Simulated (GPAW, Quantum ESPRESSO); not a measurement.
# O K ELNES/XANES of NaHO (Cmcm) from DFT, part 3 of 6

Aim: the O K edge of NaHO (Cmcm) by two routes, a Lanczos recursion (XSpectra) and a sum over empty bands (GPAW), to see which features are robust.

Quantum ESPRESSO 7.5 and GPAW 26.7.0; core-hole supercells, plane-wave PAW LDA.

So far. Step 2 (The field without a hole (Quantum ESPRESSO)): The mesh shows a gap of 2.89 eV, so the hole is first treated in a charged cell, without the excited electron. Step 3 (Spectrum without a core hole, O atom 3 (Quantum …): Main maxima below 24 eV (height): 3.1 eV (0.89), 6.4 eV (1.85), 7.6 eV (2.00), 13.7 eV (1.40), 15.0 eV (1.17), 18.6 eV (1.23) and 21.1 eV (1.09). A K edge sees empty p states on the absorber.

## (8) Spectrum with FCH, O atom 3 (Quantum ESPRESSO)

Level of this step: X-ray absorption near-edge structure, plane-wave PAW LDA, one-electron final states by a Lanczos continued fraction (Quantum ESPRESSO).

The Lanczos recursion gives the spectrum without computing empty bands; each polarisation needs a run of its own on the full k mesh. xe0 is set between filled and empty states, and states below it are cut. The file of filecore holds the core orbital, taken from the hole-free data set.

Contents of xspectra.in:

```
&input_xspectra
   calculation='xanes_dipole', edge='K'
   prefix='x', outdir='tmp', xiabs=2, xe0=2.981
   xonly_plot=.false., x_save_file='xanes.sav'
   xniter=3000, xcheck_conv=20, xerror=0.005
   xcoordcrys=.false., xepsilon(1)=1, xepsilon(2)=0, xepsilon(3)=0
/
&plot
   xnepoint=413, xemin=-10, xemax=45, terminator=.true., cut_occ_states=.true.
   xgamma=0.4
/
&pseudos
   filecore='../O.wfc'
/
&cut_occ
   cut_desmooth=0.1, cut_stepl=0.05, cut_stepu=0.05, cut_ierror=1e-5
/
4 4 4 0 0 0
```

xspectra_1.in, as its differences from xspectra.in of step 8:

```diff
@@ -5,3 +5,3 @@
    xniter=3000, xcheck_conv=20, xerror=0.005
-   xcoordcrys=.false., xepsilon(1)=1, xepsilon(2)=0, xepsilon(3)=0
+   xcoordcrys=.false., xepsilon(1)=0, xepsilon(2)=1, xepsilon(3)=0
 /
```

xspectra_2.in, as its differences from xspectra_1.in of step 8:

```diff
@@ -5,3 +5,3 @@
    xniter=3000, xcheck_conv=20, xerror=0.005
-   xcoordcrys=.false., xepsilon(1)=0, xepsilon(2)=1, xepsilon(3)=0
+   xcoordcrys=.false., xepsilon(1)=0, xepsilon(2)=0, xepsilon(3)=1
 /
```

The run is started by

```bash
> OMP_NUM_THREADS=1 mpirun --oversubscribe --bind-to none -np 4 xspectra.x -nk 4 -in xspectra.in > xspectra.out
```

Output:

```text
     [... banner and references ...]
Reading input_file

     calculation: xanes_dipole

     xepsilon  [cartesian coordinates]:   1.000000   0.000000   0.000000

     xonly_plot: FALSE
        => complete calculation: Lanczos + spectrum plot

     filecore (core-wavefunction file): ../O.wfc

     main plot parameters:
        cut_occ_states: TRUE
        gamma_mode:  constant
        -> using xgamma [eV]:  0.40
        xemin [eV]: -10.00
        xemax [eV]:  45.00
        xnepoint:  413
        xe0 [eV]:   2.981000 (energy zero read in input file)

     WARNING: variable ef_r is obsolete

                      Reading SCF save directory: x.save

     tmp/x.save/

     Exchange-correlation= PZ
                           (   1   1   0   0   0   0   0)

     G-vector sticks info

                           Getting the Fermi energy

     From SCF save directory:
        ehomo [eV]:    1.8810 (highest occupied level)
        elumo [eV]:    4.0811 (lowest occupied level)
        ef    [eV]:    1.8810

     -> ef (in eV) will be written in x_save_file

                           Energy zero of the spectrum

     -> ef will NOT be used as energy zero of the spectrum
       (because xe0 read in input file)

     G-vector sticks info

     bravais-lattice index     =            0
     lattice parameter (alat)  =      12.5060  a.u.
     unit-cell volume          =    1662.0859 (a.u.)^3
     number of atoms/cell      =           24
     number of atomic types    =            4
     number of electrons       =       128.00
     number of Kohn-Sham states=           68
     kinetic-energy cutoff     =      62.0000  Ry
     charge density cutoff     =     360.0000  Ry
     Exchange-correlation= PZ
                           (   1   1   0   0   0   0   0)

     celldm(1)=  12.506025  celldm(2)=   0.000000  celldm(3)=   0.000000
     celldm(4)=   0.000000  celldm(5)=   0.000000  celldm(6)=   0.000000

     crystal axes: (cart. coord. in units of alat)
               a(1) = (   0.254506  -0.823714   0.506678 )
               a(2) = (   0.254506   0.823714   0.506678 )
               a(3) = (  -1.018023   0.000000   0.000000 )

     reciprocal axes: (cart. coord. in units 2 pi/alat)
               b(1) = (  0.000000 -0.607007  0.986820 )
               b(2) = (  0.000000  0.607007  0.986820 )
               b(3) = ( -0.982296  0.000000  0.493410 )

     PseudoPot. #1 for Na:     Pseudo is Projector augmented-wave + core cor, Zval =  9.0

     ../pp/O.lda-n-kjpaw-1sch.UPF
     Pseudo is Projector augmented-wave + core cor, Zval =  7.0
     Shape of augmentation charge: PSQ
     Using radial grid of 1095 points,  4 beta functions with:
                l(1) =   0
                l(2) =   0
                l(3) =   1
                l(4) =   1
     Q(r) pseudized with 0 coefficients

     ../pp/O.lda-n-kjpaw.UPF
     Pseudo is Projector augmented-wave + core cor, Zval =  6.0
     Shape of augmentation charge: PSQ
     Using radial grid of 1095 points,  4 beta functions with:
                l(1) =   0
                l(2) =   0
                l(3) =   1
                l(4) =   1
     Q(r) pseudized with 0 coefficients

     ../pp/H.lda-n-kjpaw.UPF
     Pseudo is Projector augmented-wave, Zval =  1.0
     Shape of augmentation charge: PSQ
     Using radial grid of  929 points,  2 beta functions with:
                l(1) =   0
                l(2) =   0
     Q(r) pseudized with 0 coefficients

     atomic species   valence    mass     pseudopotential
     Na                9.00     1.00000     Na( 1.00)
     O0                7.00     1.00000     O ( 1.00)
     O                 6.00     1.00000     O ( 1.00)
     H                 1.00     1.00000     H ( 1.00)

     No symmetry found

   Cartesian axes

     site n.     atom                  positions (alat units)
         1        Na     tau(   1) = (  -0.5090113   0.5589903   0.6333472  )
         2        Na     tau(   2) = (   0.2545056  -0.2647235   0.6333472  )
         3        Na     tau(   3) = (  -0.0000000   0.5589903   0.6333472  )
[...]
k(    4) = (  -0.7367224   0.0000000   0.3700577), wk =   0.0312500
        k(    5) = (   0.0000000   0.1517517   0.2467051), wk =   0.0312500
[...]
k(   62) = (  -0.2455741   0.0000000   1.6035832), wk =   0.0312500
        k(   63) = (  -0.4911482   0.0000000   1.7269357), wk =   0.0312500
        k(   64) = (  -0.7367224   0.0000000   1.8502883), wk =   0.0312500

     Dense  grid:   191721 G-vectors     FFT dimensions: (  75,  75,  80)

     Smooth grid:   109671 G-vectors     FFT dimensions: (  64,  64,  64)

     The potential is recalculated from file :
     tmp/x.save/charge-density

     Starting wfcs are   80 atomic wfcs
     Checking if some PAW data can be deallocated...

               Reading core wavefunction file for the absorbing atom

     ../O.wfc successfully read

                              Attributing the PAW radii
                     for the absorbing atom [units: Bohr radius]

        PAW proj 1: r_paw(l= 0)= 1.95  (1.5*r_cut)
        PAW proj 2: r_paw(l= 0)= 1.95  (1.5*r_cut)
        PAW proj 3: r_paw(l= 1)= 2.03  (1.5*r_cut)
        PAW proj 4: r_paw(l= 1)= 2.03  (1.5*r_cut)

        NB: The calculation will not necessary use all these r_paw values.
            - For a edge in the electric-dipole approximation,
              only the r_paw(l=1) values are used.
            - For a K edge in the electric-quadrupole approximation,
              only the r_paw(l=2) values are used.

            - For a L2 or L3 edge in the electric-quadrupole approximation,

              all projectors (s, p and d) are used.

     init_gipaw_1: projectors nearly linearly dependent:
     ntyp =  4, l/n1/n2 =  0 2 1  0.99769426

                          Starting XANES calculation
                     in the electric dipole approximation

     Method of calculation based on the Lanczos recursion algorithm
        - STEP 1: Construction of a kpoint-dependent Lanczos basis,
          in which the Hamiltonian is tridiagonal (each 'iter'
          corresponds to the calculation of one more Lanczos vector)
        - STEP 2: Calculation of the cross-section as a continued fraction
          averaged over the k-points.

     ... Begin STEP 1 ...

        Radial transition matrix element(s) used in the calculation of the
        initial vector of the Lanczos basis (|tilde{phi}_abs> normalized)
        | For PAW proj. (l=1) #1: radial matrix element =   0.161351071
        | For PAW proj. (l=1) #2: radial matrix element =   0.207521030

NB: the    16 k-point are not all listed below because npool=  4
        |-------------------------------------------------------------
        ! k-point #     1:  ( 0.0000,  0.0000,  0.0000),  0.0312,   1
        |-------------------------------------------------------------
 okvan= T
        |   Norm of the initial Lanczos vector: 0.11136988E+00
        |   Estimated error at iter     20:   1.00434017
        |   Estimated error at iter     40:   0.49939619
        |   Estimated error at iter     60:   0.53022446
        |   Estimated error at iter     80:   0.39497414
        |   Estimated error at iter    100:   0.46120940
[...]
!   => CONVERGED at iter    920 with error=  0.00348908
        |-------------------------------------------------------------
        ! k-point #     2:  (-0.2456,  0.0000,  0.1234),  0.0312,   1
        |-------------------------------------------------------------
 okvan= T
        |   Norm of the initial Lanczos vector: 0.11137006E+00
[...]
!   => CONVERGED at iter   1280 with error=  0.00343801
        |-------------------------------------------------------------
     [... 13 further k-points ...]
        ! k-point #    16:  (-0.7367,  0.4553,  1.1102),  0.0312,   1
        |-------------------------------------------------------------
 okvan= T
        |   Norm of the initial Lanczos vector: 0.11136998E+00
[...]
|   Estimated error at iter   1260:   0.00604222
        |   Estimated error at iter   1280:   0.00517554
        |   Estimated error at iter   1300:   0.00656990
        !   => CONVERGED at iter   1320 with error=  0.00383854

     Results of STEP 1 successfully written in x_save_file
     x_save_file name:
     ->  xanes.sav
     x_save_file version:  2

     ... End STEP 1 ...

     ... Begin STEP 2 ...

     The spectrum is calculated using the following parameters:
        xe0 [eV]:    2.9810
        the occupied states are elimintate from the spectrum
        xemin [eV]: -10.00
        xemax [eV]:  45.00
        xnepoint:  413
        constant broadening parameter [eV]:    0.400
        Core level energy [eV]:  -543.1
         (from electron binding energy of neutral atoms in X-ray data booklet)

     Cross-section successfully written in xanes.dat

     ... End STEP 2 ...

                                END JOB XSpectra
```

Run time: 14 min. Hardware: 4 MPI ranks of Arm Neoverse V1, shared host; peak memory 0.17 GiB; 57 min of CPU time.

The O K spectrum, O atom 3, full core hole (charged cell) (energy from the lowest empty level; intensity scaled to a mean of 1 over the first 20 eV; the points at xe0, where the cut of filled states can leave a spike, are interpolated; polarised curves are means over the symmetry-equivalent atoms):

| E (eV) | isotropic | ε ∥ x | ε ∥ y | ε ∥ z |
| --- | --- | --- | --- | --- |
| -2.00 | 0.06 | 0.03 | 0.12 | 0.03 |
| -1.25 | 0.09 | 0.03 | 0.21 | 0.04 |
| -0.50 | 0.17 | 0.05 | 0.41 | 0.05 |
| 0.25 | 0.50 | 0.08 | 1.35 | 0.07 |
| 1.00 | 1.36 | 0.13 | 3.84 | 0.12 |
| 1.75 | 0.66 | 0.23 | 1.49 | 0.26 |
| 2.50 | 1.06 | 0.65 | 1.80 | 0.74 |
| 3.25 | 1.03 | 0.73 | 1.45 | 0.90 |
| 4.00 | 1.28 | 1.04 | 1.91 | 0.88 |
| 4.75 | 1.55 | 0.95 | 2.77 | 0.93 |
| 5.50 | 1.40 | 1.01 | 1.99 | 1.21 |
| 6.25 | 1.68 | 1.44 | 1.75 | 1.85 |
| 7.00 | 1.39 | 1.61 | 1.22 | 1.34 |
| 7.75 | 1.10 | 1.32 | 0.91 | 1.06 |
| 8.50 | 0.67 | 0.71 | 0.58 | 0.72 |
| 9.25 | 0.51 | 0.53 | 0.55 | 0.45 |
| 10.00 | 0.51 | 0.57 | 0.54 | 0.40 |
| 10.75 | 0.91 | 1.44 | 0.81 | 0.48 |
| 11.50 | 0.77 | 0.86 | 0.77 | 0.67 |
| 12.25 | 0.83 | 0.64 | 0.94 | 0.90 |
| 13.00 | 1.15 | 0.81 | 1.52 | 1.14 |
| 13.75 | 1.45 | 1.01 | 1.98 | 1.34 |
| 14.50 | 1.04 | 0.56 | 1.61 | 0.95 |
| 15.25 | 0.85 | 0.45 | 1.25 | 0.85 |
| 16.00 | 0.74 | 0.53 | 0.93 | 0.76 |
| 16.75 | 0.78 | 0.67 | 0.83 | 0.85 |
| 17.50 | 0.84 | 0.91 | 0.89 | 0.73 |
| 18.25 | 0.99 | 1.07 | 1.10 | 0.79 |
| 19.00 | 0.98 | 1.04 | 1.00 | 0.89 |
| 19.75 | 0.90 | 1.11 | 0.86 | 0.73 |
| 20.50 | 0.89 | 1.16 | 0.87 | 0.64 |
| 21.25 | 0.83 | 0.77 | 0.99 | 0.74 |
| 22.00 | 0.78 | 0.66 | 0.93 | 0.76 |
| 22.75 | 0.73 | 0.55 | 0.88 | 0.76 |
| 23.50 | 0.62 | 0.49 | 0.62 | 0.75 |
| 24.25 | 0.50 | 0.43 | 0.45 | 0.62 |
| 25.00 | 0.47 | 0.55 | 0.39 | 0.46 |
| 25.75 | 0.50 | 0.64 | 0.38 | 0.47 |
| 26.50 | 0.46 | 0.57 | 0.33 | 0.49 |
| 27.25 | 0.40 | 0.34 | 0.40 | 0.46 |
| 28.00 | 0.38 | 0.31 | 0.43 | 0.41 |
| 28.75 | 0.40 | 0.34 | 0.45 | 0.43 |
| 29.50 | 0.41 | 0.41 | 0.41 | 0.42 |
| 30.25 | 0.44 | 0.47 | 0.38 | 0.47 |
| 31.00 | 0.47 | 0.43 | 0.35 | 0.64 |
| 31.75 | 0.50 | 0.48 | 0.37 | 0.65 |

Main maxima below 24 eV (height): 1.0 eV (1.39), 2.6 eV (1.10), 4.7 eV (1.56), 6.5 eV (1.73), 13.6 eV (1.48) and 18.5 eV (1.07). 

The hole costs E(hole) − E(ground) = 530.49 eV, and the lowest empty level of the hole cell lies at 4.08 eV, which puts the zero at 534.58 eV. One term is added: -8.83 eV, since the hole is spin-paired here and a spin-polarised one costs that much less in the free atom (computed apart). The photon energy is then 525.75 eV. The functional and the charged cell's background leave an error in such absolute values: in the free atom LDA prices this hole 4.1 eV below PBE (computed apart), and PBE is itself good to a few eV.

## (9) Another broadening

The final state's lifetime shortens with energy, so measured features broaden above the edge; the saved Lanczos coefficients are redrawn with a width that grows.

Contents of xspectra_plot.in:

```
&input_xspectra
   calculation='xanes_dipole', edge='K'
   prefix='x', outdir='tmp', xiabs=2, xe0=2.981
   xonly_plot=.true., x_save_file='xanes.sav'
   xniter=3000, xcheck_conv=20, xerror=0.005
   xcoordcrys=.false., xepsilon(1)=1, xepsilon(2)=0, xepsilon(3)=0
/
&plot
   xnepoint=413, xemin=-10, xemax=45, terminator=.true., cut_occ_states=.true.
   gamma_mode='variable', gamma_energy(1)=4, gamma_energy(2)=25, gamma_value(1)=0.3, gamma_value(2)=2.5
/
&pseudos
   filecore='../O.wfc'
/
&cut_occ
   cut_desmooth=0.1, cut_stepl=0.05, cut_stepu=0.05, cut_ierror=1e-5
/
4 4 4 0 0 0
```

The run is started by

```bash
> OMP_NUM_THREADS=1 xspectra.x -in xspectra_plot.in > xspectra_plot.out
```

Output:

```text
     [... banner and references ...]
Reading input_file
     -------------------------------------------------------------------------

     calculation: xanes_dipole

     xonly_plot: TRUE
        => only the spectrum plot

     main plot parameters:
        cut_occ_states: TRUE
        gamma_mode:  variable
        -> first, constant up to point ( 4.00, 0.30) [eV]
        -> then, linear up to point (25.00, 2.50) [eV]
        -> finally, constant up to xemax
        xemin [eV]: -10.00
        xemax [eV]:  45.00
        xnepoint:  413
[...]
xemin [eV]: -10.00
        xemax [eV]:  45.00
        xnepoint:  413
        energy-dependent broadening parameter:
         -> first, constant up to point ( 4.00, 0.30) [eV]
         -> then, linear up to point (25.00, 2.50) [eV]
         -> finally, constant up to xemax
        Core level energy [eV]:  -543.1
         (from electron binding energy of neutral atoms in X-ray data booklet)

     Cross-section successfully written in xanes.dat

     -------------------------------------------------------------------------
                                END JOB XSpectra
     -------------------------------------------------------------------------
[key lines of the parts left out:]
Fermi level [eV]:   1.8810
```

It took 6.3 s on 1 MPI rank; peak memory 0.05 GiB.

With a Lorentzian half width 0.3 eV up to 4 eV, rising linearly to 2.5 eV at 25 eV (counted from xe0, 1.1 eV below the zero used here), the maxima are 1.0 eV (1.71), 2.6 eV (1.21), 4.7 eV (1.55), 6.4 eV (1.55) and 13.6 eV (1.05).

## (10) Supercell with XCH, O atom 3 (Quantum ESPRESSO)

The holes are 6.6 Å apart. The excited electron is kept in the cell, where it fills the lowest empty states and screens the hole.

Changed against the first core-hole run: core hole to XCH.

Contents of scf.in:

```
&control
   calculation='scf', prefix='x', pseudo_dir='../pp', outdir='tmp', tprnfor=.true.
/
&system
   ibrav=0, nat=24, ntyp=4, nbnd=80
   ecutwfc=62, ecutrho=360
   occupations='smearing', smearing='gaussian', degauss=0.003
/
&electrons
   conv_thr=2.4e-07, electron_maxstep=120
   mixing_beta=0.5
/
ATOMIC_SPECIES
Na 1.0 Na.lda-spnl-kjpaw.UPF
O0 1.0 O.lda-n-kjpaw-1sch.UPF
O 1.0 O.lda-n-kjpaw.UPF
H 1.0 H.lda-n-kjpaw.UPF
CELL_PARAMETERS angstrom
  1.68429369 -5.45125842 3.35314460
  1.68429369 5.45125842 3.35314460
  -6.73717477 0.00000000 0.00000000
ATOMIC_POSITIONS crystal
Na   0.28568900 0.96431100 0.81250000
Na   0.78568900 0.46431100 0.06250000
Na   0.28568900 0.96431100 0.31250000
Na   0.78568900 0.46431100 0.56250000
Na   0.21431100 0.53568900 0.93750000
Na   0.71431100 0.03568900 0.18750000
Na   0.21431100 0.53568900 0.43750000
Na   0.71431100 0.03568900 0.68750000
O0   0.00547435 0.74452565 0.93750000
O    0.50547435 0.24452565 0.18750000
O    0.00547435 0.74452565 0.43750000
O    0.50547435 0.24452565 0.68750000
O    0.49452565 0.75547435 0.81250000
O    0.99452565 0.25547435 0.06250000
O    0.49452565 0.75547435 0.31250000
O    0.99452565 0.25547435 0.56250000
H    0.58304366 0.66695634 0.81250000
H    0.08304366 0.16695634 0.06250000
H    0.58304366 0.66695634 0.31250000
H    0.08304366 0.16695634 0.56250000
H    0.91695634 0.83304366 0.93750000
H    0.41695634 0.33304366 0.18750000
H    0.91695634 0.83304366 0.43750000
H    0.41695634 0.33304366 0.68750000
K_POINTS automatic
3 3 3 0 0 0
```

The run is started by

```bash
> OMP_NUM_THREADS=1 mpirun --oversubscribe --bind-to none -np 4 pw.x -nk 4 -in scf.in > scf.out
```

Output:

```text
     [... banner and references ...]
[banner, memory and clock lines left out]
G-vector sticks info

     bravais-lattice index     =            0
     lattice parameter (alat)  =      12.5060  a.u.
     unit-cell volume          =    1662.0859 (a.u.)^3
     number of atoms/cell      =           24
     number of atomic types    =            4
     number of electrons       =       129.00
     number of Kohn-Sham states=           80
     kinetic-energy cutoff     =      62.0000  Ry
     charge density cutoff     =     360.0000  Ry
     scf convergence threshold =      2.4E-07
     mixing beta               =       0.5000
     number of iterations used =            8  plain     mixing
     Exchange-correlation= SLA  PZ   NOGX NOGC
                           (   1   1   0   0   0   0   0)

     celldm(1)=  12.506025  celldm(2)=   0.000000  celldm(3)=   0.000000
     celldm(4)=   0.000000  celldm(5)=   0.000000  celldm(6)=   0.000000

     crystal axes: (cart. coord. in units of alat)
               a(1) = (   0.254506  -0.823714   0.506678 )
               a(2) = (   0.254506   0.823714   0.506678 )
               a(3) = (  -1.018023   0.000000   0.000000 )

     reciprocal axes: (cart. coord. in units 2 pi/alat)
               b(1) = (  0.000000 -0.607007  0.986820 )
               b(2) = (  0.000000  0.607007  0.986820 )
               b(3) = ( -0.982296  0.000000  0.493410 )

     PseudoPot. #1 for Na:     Pseudo is Projector augmented-wave + core cor, Zval =  9.0

     ../pp/O.lda-n-kjpaw-1sch.UPF
     Pseudo is Projector augmented-wave + core cor, Zval =  7.0
     Shape of augmentation charge: PSQ
[...]
iteration # 12     ecut=    62.00 Ry     beta= 0.50
     Davidson diagonalization with overlap
     ethr =  3.84E-10,  avg # of iterations =  1.1

     End of self-consistent calculation

          k = 0.0000 0.0000 0.0000 ( 13701 PWs)   bands (ev):

   -46.9348 -46.9311 -46.9218 -46.9165 -46.9158 -46.3093 -46.2405 -46.2374
   -21.2969 -19.5424 -19.5193 -19.5131 -19.4939 -19.4846 -19.4827 -19.4685
   -19.4674 -19.4478 -19.4129 -19.3959 -19.3806 -19.3780 -19.3714 -19.3707
[...]
4.1477   7.1370   7.7470   8.1841   8.3954   8.6932   8.7633   9.5437
    10.1058  10.3483  10.6185  10.7542  11.0881  11.4204  11.5634  12.0921

     [... bands of 13 further k-points ...]

     the Fermi energy is     5.3441 ev

!    total energy              =   -1208.66222710 Ry
     total all-electron energy =     -3755.242946 Ry
     estimated scf accuracy    <       0.00000019 Ry
     smearing contrib. (-TS)   =      -0.00012966 Ry
     internal energy E=F+TS    =   -1208.66209744 Ry

     The total energy is F=E-TS. E is the sum of the following terms:
     one-electron contribution =    -701.37458690 Ry
     hartree contribution      =     409.47816192 Ry
     xc contribution           =    -181.63962647 Ry
     ewald contribution        =    -557.95139965 Ry
     one-center paw contrib.   =    -177.17464633 Ry

     convergence has been achieved in  12 iterations

     Forces acting on atoms (cartesian axes, Ry/au):

     atom    1 type  1   force =     0.01683197   -0.00201552    0.01823477
     atom    2 type  1   force =    -0.01683005   -0.00201490   -0.01823280
     atom    3 type  1   force =    -0.01679683   -0.00332261    0.01824015
[...]
atom   23 type  4   force =     0.00000025    0.03184975    0.00000003
     atom   24 type  4   force =     0.00017863    0.02908715   -0.00065014

     Total force =     0.193793     Total SCF correction =     0.000563

     XML data file, charge density, pseudopotentials, collected wavefunctions
```

Elapsed: 2.1 min, on 4 MPI ranks; peak memory 0.39 GiB; 8.6 min of CPU time.

Energy with the hole: -51092.683 eV, cores included.

## (11) Excitation energy, O atom 3 (Quantum ESPRESSO)

With the excited electron kept in the cell the system stays neutral, and the energy difference is an excitation energy by itself. In a small cell that electron takes up a good share of the lowest empty band, or all of one, which shifts the value from the true onset.

The total-energy difference is 535.35 eV. With the free-atom term of -8.83 eV for this edge, the photon energy is 526.52 eV.

(Continued in part 4 of 6.)

[Banner, clock and machine lines of the logs are left out without a mark of their own.]

[Logs are printed without paths, hosts, clocks, repeated set-up lines and the standing remarks that a program may print on its own settings, such as how far it seeks lower states.]

[Hosts, paths, dates, database ids (printed as entryN), source tags and the programs' standing remarks are cut or masked in the printed files.]

[Lists of maxima count a maximum above −3 eV only where it reaches 4 % of the highest in the window and stands out from its surroundings by 2 % of it (1.5 % where it reaches 55 %); shoulders and weaker maxima are passed over, and of the rest the first, up to two pre-edge ones and the few strongest are named.]
